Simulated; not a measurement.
## Magnetic state of PrSi2Pd2 from several starts: cost of one run

PBE with U = 6 eV on Pr f; plane-wave spin-polarised DFT, collinear, default PAW files, self-consistent single point. The cell holds 10 atoms.

The database entry behind the starting cell has ideal inner coordinates that were not refined, so it need not match the best structure at ambient conditions.

To compare like with like, the orbital state of the lowest run so far is carried over.

This order needs a doubled cell of 10 atoms.

Input file input.yaml:

```yaml
crystal:
  lattice:
    - [-2.11, 2.11, 4.9395]
    - [2.11, -2.11, 4.9395]
    - [4.22, 4.22, -9.879]
  atoms:
    - { symbol: Pr, position: [0.0, 0.0, 0.0], spin: 2.0 }
    - { symbol: Pr, position: [0.0, 0.0, 0.5], spin: -2.0 }
    - { symbol: Si, position: [0.375, 0.375, 0.0] }
    - { symbol: Si, position: [0.375, 0.375, 0.5] }
    - { symbol: Si, position: [0.625, 0.625, 0.0] }
    - { symbol: Si, position: [0.625, 0.625, 0.5] }
    - { symbol: Pd, position: [0.75, 0.25, 0.25] }
    - { symbol: Pd, position: [0.75, 0.25, 0.75] }
    - { symbol: Pd, position: [0.25, 0.75, 0.25] }
    - { symbol: Pd, position: [0.25, 0.75, 0.75] }
magnetization:
  spin_polarized: true
kpoints:
  mp_grid: { grid: [12, 12, 6] }
hamiltonian:
  xc: pbe
  hubbard:
    occupation_matrices:
      a0_more:
        matrix:
          - [0.0077, 0.0, 0.0, 0.0, -0.0001, 0.0, 0.0]
          - [0.0, 0.6674, -0.1846, 0.0, 0.0, 0.4189, -0.0736]
          - [0.0, -0.1846, 0.6674, 0.0, 0.0, 0.0736, -0.4189]
          - [0.0, 0.0, 0.0, 0.0119, 0.0, 0.0, 0.0]
          - [-0.0001, 0.0, 0.0, 0.0, 0.0077, 0.0, 0.0]
          - [0.0, 0.4189, 0.0736, 0.0, 0.0, 0.3318, -0.1848]
          - [0.0, -0.0736, -0.4189, 0.0, 0.0, -0.1848, 0.3318]
      a0_less:
        matrix:
          - [0.007, 0.0, 0.0, 0.0, 0.0, 0.0, 0.0]
          - [0.0, 0.0072, 0.0002, 0.0, 0.0, 0.0005, 0.0]
          - [0.0, 0.0002, 0.0072, 0.0, 0.0, 0.0, -0.0005]
          - [0.0, 0.0, 0.0, 0.0088, 0.0, 0.0, 0.0]
          - [0.0, 0.0, 0.0, 0.0, 0.0072, 0.0, 0.0]
          - [0.0, 0.0005, 0.0, 0.0, 0.0, 0.0058, 0.0001]
          - [0.0, 0.0, -0.0005, 0.0, 0.0, 0.0001, 0.0058]
    sites:
      - { site: 0, l: f, u_eff: 6.0, starting_ns: [{ spin: up, occupation_matrix: a0_more }, { spin: down, occupation_matrix: a0_less }] }
      - { site: 1, l: f, u_eff: 6.0, starting_ns: [{ spin: up, occupation_matrix: a0_less }, { spin: down, occupation_matrix: a0_more }] }
scf:
  occupations: { method: fermi_dirac, width: 0.15 }
  lower_state_search: "off"
checkpoint:
  write: ground.run
  compress: false
  write_wavefunctions: false
  write_every: 100000
```

Command:

```console
$ dft run input.yaml --threads 4 --pin off --max-ram 8192MiB --backend cpu --events-out ev --progress --plain --runs-dir out
```

The cutoff in use is 420 eV. For reference, a run of the same kind (5 atoms, 280 k-points, 44 bands, 1,685 plane waves and two spins; 21 SCF cycles) took 4.4 min and 2.9 GiB on the same hardware.

In doubt: a part-filled 4f shell, where there is one, can sit in one of many states, so energies may not be the lowest and differences between runs may mislead.

Q: Estimate wall time and peak memory on 4 threads of Arm Neoverse N1, shared host.

A cutoff of 420 eV is a sphere of radius 10.5 Å⁻¹, so a cell of 176 Å³ holds about V·G³/6π² = 3,438 plane waves. Symmetry cuts the 12×12×6 mesh from 864 to 154 points. The run has 154 k-points, 71 bands, 3,423 plane waves and two spins. Taking the work of a cycle as k-points × spins × bands × plane waves, that is 1.8 times the reference, or 8 min at the reference's 21 cycles. The run needed 33 SCF cycles, which makes it about 13 min. One copy of the wavefunctions takes 1.1 GiB at 16 bytes a coefficient, against 0.62 GiB in the reference; grids, projectors and work arrays come on top. Measured: about 6.2 min, with a peak of 3 GiB. The run was quicker than this simple count says.

[Logs and program files are shortened in this print: banners, set-up blocks, solver, clock and traceback lines can be left out without a mark of their own.]

[Logs are printed without paths, hosts, clocks, repeated set-up lines and the standing remarks that a program may print on its own settings, such as how far it seeks lower states.]

[Hosts, paths, dates, database ids (printed as entryN), source tags and the programs' standing remarks are cut or masked in the printed files.]

[Where a cell is said to come from a database of computed structures, the database is the Materials Project.]
